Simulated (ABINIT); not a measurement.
# WO3 (Pm-3m): a self-consistent loop beyond G0W0, cycle by cycle

Wanted: G0W0 and self-consistent gaps of WO3 (Pm-3m), with the cost of the cycles.

Calculated with ABINIT 10.8.3; LDA and many-body steps on it, plane waves.

## 1. Set-up

Symmetry: Pm-3m, No. 221, cubic system. The conventional cell has a = 3.806 Å, b = 3.806 Å, c = 3.806 Å, α = 90.00°, β = 90.00°, γ = 90.00°. Nearest to W lie 6 O at 1.90 Å. Nearest to O lie 2 W at 1.90 Å. Farther neighbours and most contacts between anions are not listed.

The cell and positions are those that the Materials Project relaxed with its own functionals (PBE, PBE+U or r2SCAN), kept fixed. Spin-orbit coupling is left out unless a step names it.

## 2. Empty states on the mesh, 4×4×4 mesh, 56 bands

This step: ABINIT 10.8.3; DFT, LDA, plane waves, norm-conserving pseudopotentials.

The sums over transitions need many empty states on a uniform mesh; this step solves for them.

run.abi reads:

```
acell 3*1.0 Angstrom
rprim 
  3.806204750000 0.000000000000 0.000000000000
  0.000000000000 3.806204750000 0.000000000000
  0.000000000000 0.000000000000 3.806204750000
ntypat 2
znucl 74 8
natom 4
typat 1 2 2 2
xred 
  0.000000000000 0.000000000000 0.000000000000
  0.000000000000 0.000000000000 0.500000000000
  0.000000000000 0.500000000000 0.000000000000
  0.500000000000 0.000000000000 0.000000000000
pp_dirpath "pseudos"
pseudos "W.upf, O.upf"
ecut 36
ngkpt 4 4 4
nshiftk 1
shiftk 0 0 0
kptopt 1
chksymbreak 0
iscf -2
irdden 1
istwfk *1
nband 56
nbdbuf 4
tolwfr 1e-09
nstep 60
prtvol 0
indata_prefix "in"
outdata_prefix "out"
tmpdata_prefix "tmp"
```

Command:

```
$ OMP_NUM_THREADS=1 mpirun -n 8 abinit run.abi > log
```

Numbers of over 12 decimals in the logs are rounded to 6 here.

The log of the run:

```text
.Version 10.8.3 of ABINIT. v10.8.2 released Aug 2026.

 Symmetries : space group Pm -3 m (#221); Bravais cP (primitive cubic)
[... echo of the input left out ...]
== DATASET  1 ==================================================================
-   mpi_nproc: 8, omp_nthreads: 1 (-1 if OMP is not activated)
-    --> not optimal distribution: autoparal keyword recommended in input file <--

--- !DatasetInfo
iteration_state: {dtset: 1, }
dimensions: {natom: 4, nkpt: 10, mband: 56, nsppol: 1, nspinor: 1, nspden: 1, mpw: 3887, }
cutoff_energies: {ecut:  36.0, pawecutdg:  -1.0, }
[...]
1.22088    1.22088    1.48738    1.48738    1.48738    1.49914    1.49914    1.56597
   1.56597    1.56597    1.57204    1.57204    1.57204    1.63408    1.63409    1.64399
 prteigrs : prtvol=0 or 1, do not print more k-points.

== END DATASET(S) ==============================================================
================================================================================

 -outvars: echo values of variables after computation  --------
            nband          56
             nkpt          10
          spgroup         221
 [... the other variables as echoed above ...]

 Calculation completed.
```

Run time: 20 s. Hardware: 8 MPI ranks of Arm Neoverse N1, shared host; peak memory 0.5 GiB; 2.6 min of CPU time.

This step gave:

```yaml
gap: 0.5374 eV
k_of_the_valence_top: 0.5, 0.5, 0.5
k_of_the_conduction_bottom: 0, 0, 0
least_direct_gap: 1.602 eV
k_points_computed: 10
lowest_point_of_the_top_converged_band_above_the_valence_top: 36.93 eV
```

On this mesh the gap is 0.537 eV.

The density comes from a self-consistent run that is not shown.

## 3. Screening, 4×4×4 mesh, 52 bands, screening to 106.1 eV

The RPA dielectric matrix is built and inverted for each q.

This step: RPA screening on LDA, plane waves, norm-conserving pseudopotentials.

Edit run.abi of step 2 so:

```diff
@@ -22,10 +22,11 @@
 chksymbreak 0
-iscf -2
-irdden 1
 istwfk *1
-nband 56
-nbdbuf 4
-tolwfr 1e-09
-nstep 60
-prtvol 0
+occopt 1
+irdwfk 1
+optdriver 3
+nband 52
+ecuteps 3.9
+inclvkb 2
+awtr 1
+symchi 1
 indata_prefix "in"
```

The log of the run:

```text
.Version 10.8.3 of ABINIT. v10.8.2 released Aug 2026.

 Symmetries : space group Pm -3 m (#221); Bravais cP (primitive cubic)
[... echo of the input left out ...]
== DATASET  1 ==================================================================
-   mpi_nproc: 8, omp_nthreads: 1 (-1 if OMP is not activated)

--- !DatasetInfo
iteration_state: {dtset: 1, }
dimensions: {natom: 4, nkpt: 10, mband: 52, nsppol: 1, nspinor: 1, nspden: 1, mpw: 3887, }
cutoff_energies: {ecut:  36.0, pawecutdg:  -1.0, }
electrons: {nelect:   3.20000000E+01, charge:   0.00000000E+00, occopt:   1.00000000E+00, tsmear:   1.00000000E-02, }

 SCREENING: Calculation of the susceptibility and dielectric matrices

 Based on a program developped by R.W. Godby, V. Olevano, G. Onida, and L. Reining.
 Incorporated in ABINIT by V. Olevano, G.-M. Rignanese, and M. Torrent.
.Using double precision arithmetic ; gwpc =  8

[... cell and pseudopotentials left out ...]
--------------------------------------------------------------------------------

 ==== K-mesh for the wavefunctions ====
 Number of points in the irreducible wedge :    10
[... list of points left out ...]
 Together with 48 symmetry operations and time-reversal symmetry
 yields    64 points in the full Brillouin Zone.

 ==== Q-mesh for the screening function ====
 Number of points in the irreducible wedge :    10
[... list of points left out ...]
 Together with 48 symmetry operations and time-reversal symmetry
 yields    64 points in the full Brillouin Zone.

 setmesh: FFT mesh size selected  =    25x   25x   25
          total number of points  =        15625

 vcoul_init : cutoff-mode = AUXILIARY_FUNCTION
 q-points for optical limit:   1
     1)      0.000010    0.000020    0.000030

- screening: taking advantage of time-reversal symmetry
- Maximum band index for partially occupied states nbvw = 16
- Remaining bands to be divided among processors   nbcw = 36
- Number of bands treated by each node ~4

 Number of electrons calculated from density =   32.0000; Expected =   32.0000
 average of density, n =  0.085996
 r_s =    1.4054
 omega_plasma =   28.2875 [eV]

 calculating chi0 at frequencies [eV] :
  1    0.000000E+00    0.000000E+00
  2    0.000000E+00    2.828747E+01

--------------------------------------------------------------------------------
  q-point number  1        q = ( 0.000000, 0.000000, 0.000000) [r.l.u.]
--------------------------------------------------------------------------------
[... chi0 elements left out ...]
 For q-point:  0.000010 0.000020 0.000030
  dielectric constant =  16.5475
  dielectric constant without local fields =  17.2350

  Average fulfillment of the sum rule on Im[epsilon] for q-point    1 :     43.62  [%]
[... wings left out ...]
  q-point number  2        q = ( 0.250000, 0.000000, 0.000000) [r.l.u.]
--------------------------------------------------------------------------------
[... chi0 elements left out ...]
  Average fulfillment of the sum rule on Im[epsilon] for q-point    2 :     66.24  [%]

 [... 8 further q-points ...]
```

The job ended after 18 s (8 MPI ranks; peak memory 1.4 GiB).

This step gave:

```yaml
eps_infinity_with_local_fields_on_this_mesh_along_the_program_s_q_direction: 16.55
the_same_without_local_fields: 17.23
plasma_frequency: 28.29 eV
plane_waves_in_the_screening_matrix: 147
```

Local fields lower ε∞ by 4 %. On a Γ-centred mesh this coarse the value itself is usually too large, while a short band sum pulls it down.

## 4. G0W0

The self-energy is evaluated for the states that the input lists, and the levels follow from it, in one-shot runs by the linearised quasiparticle equation.

This step: G0W0 on LDA, plane waves, norm-conserving pseudopotentials.

Edit run.abi of step 3 so:

```diff
@@ -25,8 +25,17 @@
 irdwfk 1
-optdriver 3
+optdriver 4
 nband 52
+gwcalctyp 0
+ecutsigx 36
+symsigma 1
+nkptgw 2
+kptgw 
+  0.5000000000 0.5000000000 0.5000000000
+  0.0000000000 0.0000000000 0.0000000000
+bdgw 
+  14 19
+  14 19
 ecuteps 3.9
-inclvkb 2
-awtr 1
-symchi 1
+irdscr 1
+ppmodel 1
 indata_prefix "in"
```

The log of the run:

```text
.Version 10.8.3 of ABINIT. v10.8.2 released Aug 2026.

 Symmetries : space group Pm -3 m (#221); Bravais cP (primitive cubic)
[... echo of the input left out ...]
== DATASET  1 ==================================================================
-   mpi_nproc: 8, omp_nthreads: 1 (-1 if OMP is not activated)

--- !DatasetInfo
iteration_state: {dtset: 1, }
dimensions: {natom: 4, nkpt: 10, mband: 52, nsppol: 1, nspinor: 1, nspden: 1, mpw: 3887, }
cutoff_energies: {ecut:  36.0, pawecutdg:  -1.0, }
electrons: {nelect:   3.20000000E+01, charge:   0.00000000E+00, occopt:   1.00000000E+00, tsmear:   1.00000000E-02, }

 SIGMA: Calculation of the GW corrections

 Based on a program developped by R.W. Godby, V. Olevano, G. Onida, and L. Reining.
 Incorporated in ABINIT by V. Olevano, G.-M. Rignanese, and M. Torrent.
.Using double precision arithmetic ; gwpc =  8

[... cell and pseudopotentials left out ...]
--------------------------------------------------------------------------------

 ==== K-mesh for the wavefunctions ====
 Number of points in the irreducible wedge :    10
[... list of points left out ...]
 Together with 48 symmetry operations and time-reversal symmetry
 yields    64 points in the full Brillouin Zone.

 ==== Q-mesh for screening function ====
 Number of points in the irreducible wedge :    10
[... list of points left out ...]
 Together with 48 symmetry operations and time-reversal symmetry
 yields    64 points in the full Brillouin Zone.

 vcoul_init : cutoff-mode = AUXILIARY_FUNCTION
 q-points for optical limit:   1
     1)      0.000010    0.000020    0.000030
 setmesh: FFT mesh size selected  =    40x   40x   40
          total number of points  =        64000

 Number of electrons calculated from density =   32.0000; Expected =   32.0000
 average of density, n =  0.085996
 r_s =    1.4054
 omega_plasma =   28.2875 [eV]

 === KS Band Gaps ===
  >>>> For spin  1
   Minimum direct gap =   1.6020 [eV], located at k-point      :   0.0000  0.0000  0.0000
   Fundamental gap    =   0.5376 [eV], Top of valence bands at :   0.5000  0.5000  0.5000
                                       Bottom of conduction at :   0.0000  0.0000  0.0000
 SIGMA fundamental parameters:
 PLASMON POLE MODEL  1
 number of plane-waves for SigmaX                 3887
 number of plane-waves for SigmaC and W            147
 number of plane-waves for wavefunctions          3887
 number of bands                                    52
 number of independent spin polarizations            1
 number of spinorial components                      1
 number of k-points in IBZ                          10
 number of q-points in IBZ                          10
 number of symmetry operations                      48
 number of k-points in BZ                           64
 number of q-points in BZ                           64
 number of frequencies for dSigma/dE                 9
 frequency step for dSigma/dE [eV]                0.25
 number of omega for Sigma on real axis              0
 max omega for Sigma on real axis  [eV]           0.00
 zcut for avoiding poles [eV]                     0.10

 EPSILON^-1 parameters (SCR file):
 dimension of the eps^-1 matrix on file            147
 dimension of the eps^-1 matrix used               147
 number of plane-waves for wavefunctions          3887
 number of bands                                    52
 number of q-points in IBZ                          10
 number of frequencies                               2
 number of real frequencies                          1
 number of imag frequencies                          1

 matrix elements of self-energy operator (all in [eV])

 Perturbative Calculation

--- !SelfEnergy_ee
iteration_state: {dtset: 1, }
kpoint     : [   0.500,    0.500,    0.500, ]
spin       : 1
KS_gap     :    5.462
QP_gap     :    6.837
Delta_QP_KS:    1.375
data: !SigmaeeData |
     Band     E0 <VxcDFT>   SigX SigC(E0)      Z dSigC/dE  Sig(E)    E-E0       E
       14   3.469 -20.303 -25.341   5.541   0.745  -0.342 -19.928   0.374   3.843
       15   3.469 -20.303 -25.341   5.541   0.745  -0.342 -19.928   0.374   3.843
       16   3.469 -20.303 -25.341   5.541   0.745  -0.342 -19.928   0.374   3.843
       17   8.931 -19.316 -12.406  -4.611   0.761  -0.314 -17.566   1.749  10.680
       18   8.931 -19.316 -12.406  -4.611   0.761  -0.314 -17.566   1.749  10.680
       19   8.931 -19.316 -12.406  -4.611   0.761  -0.314 -17.566   1.749  10.680

--- !SelfEnergy_ee
iteration_state: {dtset: 1, }
kpoint     : [   0.000,    0.000,    0.000, ]
spin       : 1
KS_gap     :    1.602
QP_gap     :    2.765
Delta_QP_KS:    1.163
data: !SigmaeeData |
     Band     E0 <VxcDFT>   SigX SigC(E0)      Z dSigC/dE  Sig(E)    E-E0       E
[...]
17   4.007 -16.564 -11.423  -3.331   0.806  -0.240 -15.105   1.459   5.465
       18   4.007 -16.564 -11.423  -3.331   0.806  -0.240 -15.105   1.459   5.465
       19   4.007 -16.564 -11.423  -3.331   0.806  -0.240 -15.105   1.459   5.465

== END DATASET(S) ==============================================================
================================================================================

 -outvars: echo values of variables after computation  --------
           etotal      0.0000000000E+00
            nband          52
             nkpt          10
          spgroup         221
 [... the other variables as echoed above ...]

 Calculation completed.
```

Wall time 5.7 s (8 MPI ranks); peak memory 0.7 GiB; 45 s of CPU time.

This step gave:

| Property | Result |
| --- | --- |
| G0W0 gap on the points computed | 1.622 eV |
| starting gap on the mesh | 0.5374 eV |
| k of the valence top | 0.5, 0.5, 0.5 |
| k of the conduction bottom | 0, 0, 0 |
| Z at the valence top | 0.745 |
| Z at the conduction bottom | 0.806 |
| least direct G0W0 gap on the computed points | 2.765 eV |

The gap on the mesh goes from 0.54 eV to 1.62 eV, a correction of +1.08 eV.

## 5. evGW0, cycle 1

This step: evGW0 on LDA, plane waves, norm-conserving pseudopotentials.

Edit run.abi of step 4 so:

```diff
@@ -27,12 +27,28 @@
 nband 52
-gwcalctyp 0
+gwcalctyp 10
 ecutsigx 36
 symsigma 1
-nkptgw 2
+nkptgw 10
 kptgw 
+  0.0000000000 0.0000000000 0.0000000000
+  0.2500000000 0.0000000000 0.0000000000
+  0.5000000000 0.0000000000 0.0000000000
+  0.2500000000 0.2500000000 0.0000000000
+  0.5000000000 0.2500000000 0.0000000000
+  0.5000000000 0.5000000000 0.0000000000
+  0.2500000000 0.2500000000 0.2500000000
+  0.5000000000 0.2500000000 0.2500000000
+  0.5000000000 0.5000000000 0.2500000000
   0.5000000000 0.5000000000 0.5000000000
-  0.0000000000 0.0000000000 0.0000000000
 bdgw 
-  14 19
-  14 19
+  8 25
+  8 25
+  8 25
+  8 25
+  8 25
+  8 25
+  8 25
+  8 25
+  8 25
+  8 25
 ecuteps 3.9
```

The log of the run:

```text
.Version 10.8.3 of ABINIT. v10.8.2 released Aug 2026.

 Symmetries : space group Pm -3 m (#221); Bravais cP (primitive cubic)
[... echo of the input left out ...]
== DATASET  1 ==================================================================
-   mpi_nproc: 8, omp_nthreads: 1 (-1 if OMP is not activated)

--- !DatasetInfo
iteration_state: {dtset: 1, }
dimensions: {natom: 4, nkpt: 10, mband: 52, nsppol: 1, nspinor: 1, nspden: 1, mpw: 3887, }
cutoff_energies: {ecut:  36.0, pawecutdg:  -1.0, }
electrons: {nelect:   3.20000000E+01, charge:   0.00000000E+00, occopt:   1.00000000E+00, tsmear:   1.00000000E-02, }

 SIGMA: Calculation of the GW corrections

 Based on a program developped by R.W. Godby, V. Olevano, G. Onida, and L. Reining.
 Incorporated in ABINIT by V. Olevano, G.-M. Rignanese, and M. Torrent.
.Using double precision arithmetic ; gwpc =  8

[... cell and pseudopotentials left out ...]
--------------------------------------------------------------------------------

 ==== K-mesh for the wavefunctions ====
 Number of points in the irreducible wedge :    10
[... list of points left out ...]
 Together with 48 symmetry operations and time-reversal symmetry
 yields    64 points in the full Brillouin Zone.

 ==== Q-mesh for screening function ====
 Number of points in the irreducible wedge :    10
[... list of points left out ...]
 Together with 48 symmetry operations and time-reversal symmetry
 yields    64 points in the full Brillouin Zone.

 vcoul_init : cutoff-mode = AUXILIARY_FUNCTION
 q-points for optical limit:   1
     1)      0.000010    0.000020    0.000030
 setmesh: FFT mesh size selected  =    40x   40x   40
          total number of points  =        64000

 Number of electrons calculated from density =   32.0000; Expected =   32.0000
[...]
spin       : 1
KS_gap     :    4.615
QP_gap     :    5.901
Delta_QP_KS:    1.286
data: !SigmaeeData |
     Band     E_DFT   <VxcDFT>   E(N-1)  <Hhartree>   SigX  SigC[E(N-1)]    Z     dSigC/dE  Sig[E(N)]  DeltaE  E(N)_pert E(N)_diago
[...]
--- !SelfEnergy_ee
iteration_state: {dtset: 1, }
kpoint     : [   0.500,    0.500,    0.500, ]
spin       : 1
KS_gap     :    5.462
QP_gap     :    6.837
Delta_QP_KS:    1.375
data: !SigmaeeData |
     Band     E_DFT   <VxcDFT>   E(N-1)  <Hhartree>   SigX  SigC[E(N-1)]    Z     dSigC/dE  Sig[E(N)]  DeltaE  E(N)_pert E(N)_diago
[...]
24    17.140   -11.596    17.140    28.737    -5.397    -4.706     0.810    -0.235   -10.387     1.209    18.350    18.834
       25    17.140   -11.596    17.140    28.737    -5.397    -4.706     0.810    -0.235   -10.387     1.209    18.350    18.834

 New Fermi energy :        1.798439E-01 Ha ,    4.893803E+00 eV

 === QP Band Gaps ===
  >>>> For spin  1
   Minimum direct gap =   3.0203 [eV], located at k-point      :   0.0000  0.0000  0.0000
   Fundamental gap    =   1.8446 [eV], Top of valence bands at :   0.5000  0.5000  0.5000
                                       Bottom of conduction at :   0.0000  0.0000  0.0000

 writing QP data on file : out_QPS

 Convergence of QP corrections
 >>>>> For spin  1 <<<<<
.  kptgw no:  1; Maximum DeltaE = (   0.277   0.001) for band index: 13
.  kptgw no:  2; Maximum DeltaE = (   0.135   0.010) for band index: 13
.  kptgw no:  3; Maximum DeltaE = (   0.056   0.004) for band index: 13
[...]
.  kptgw no:  9; Maximum DeltaE = (   0.307  -0.000) for band index: 15
.  kptgw no: 10; Maximum DeltaE = (   0.374   0.000) for band index: 14

== END DATASET(S) ==============================================================
================================================================================

 -outvars: echo values of variables after computation  --------
           etotal      0.0000000000E+00
            nband          52
             nkpt          10
          spgroup         221
 [... the other variables as echoed above ...]

 Calculation completed.
```

Wall time 75 s (8 MPI ranks); peak memory 2.7 GiB.

Numbers from this step:

```
quasiparticle gap on the mesh                         : 1.845 eV
gap of the density functional on the mesh             : 0.5374 eV
k of the valence top                                  : 0.5, 0.5, 0.5
k of the conduction bottom                            : 0, 0, 0
Z at the valence top                                  : 0.745
Z at the conduction bottom                            : 0.806
least direct quasiparticle gap on the computed points : 3.02 eV
```

Against G0W0 in ABINIT (4×4×4 mesh, 52 bands, screening to 106.1 eV, Godby-Needs plasmon pole), the gap moves by +0.223 eV. This first cycle still uses the starting levels; it takes the full correction, at all points of the mesh, and its linearised value is 1.622 eV.

## 6. evGW0, cycle 2

The corrected levels of the last cycle go back in.

Edit run.abi of step 5 so:

```diff
@@ -56,2 +56,3 @@
 ppmodel 1
+irdqps 1
 indata_prefix "in"
```

The log of the run:

```text
.Version 10.8.3 of ABINIT. v10.8.2 released Aug 2026.

 Symmetries : space group Pm -3 m (#221); Bravais cP (primitive cubic)
[... echo of the input left out ...]
== DATASET  1 ==================================================================
-   mpi_nproc: 8, omp_nthreads: 1 (-1 if OMP is not activated)

--- !DatasetInfo
iteration_state: {dtset: 1, }
dimensions: {natom: 4, nkpt: 10, mband: 52, nsppol: 1, nspinor: 1, nspden: 1, mpw: 3887, }
cutoff_energies: {ecut:  36.0, pawecutdg:  -1.0, }
[...]
.  kptgw no:  3; Maximum DeltaE = (  -0.128   0.001) for band index: 18
[...]
.  kptgw no:  9; Maximum DeltaE = (  -0.100  -0.009) for band index: 17
.  kptgw no: 10; Maximum DeltaE = (  -0.132  -0.001) for band index: 17

== END DATASET(S) ==============================================================
================================================================================

 -outvars: echo values of variables after computation  --------
           etotal      0.0000000000E+00
            nband          52
             nkpt          10
          spgroup         221
 [... the other variables as echoed above ...]

 Calculation completed.
```

The job ended after 76 s (8 MPI ranks; peak memory 2.7 GiB).

This step gave:

```
quasiparticle gap on the mesh                         : 1.755 eV
gap of the density functional on the mesh             : 0.5374 eV
k of the valence top                                  : 0.5, 0.5, 0.5
k of the conduction bottom                            : 0, 0, 0
least direct quasiparticle gap on the computed points : 2.915 eV
```

Against the cycle before, the gap moves by −0.090 eV.

[end of part 1 of 3]

[Paths, hosts, dates, memory and timing lines, banners, echoed tables and standing remarks are left out of the program output.]

[Logs are printed without paths, hosts, clocks, repeated set-up lines and the standing remarks that a program may print on its own settings, such as how far it seeks lower states.]

[Runs of the session that timed out or met a known fault of the program may be left out.]

[Hosts, paths, dates, database ids (printed as entryN), source tags and the programs' standing remarks are cut or masked in the printed files.]

[G0W0 gaps are taken among the corrected bands and points alone; a level outside them can change the order at an edge.]

[Where the unnamed code stands beside ABINIT at settings called matched, ABINIT's density can come from a denser mesh and the files from another edition; pairs whose starting gaps differed by over 0.03 eV were left out, so agreement reads better than it is.]
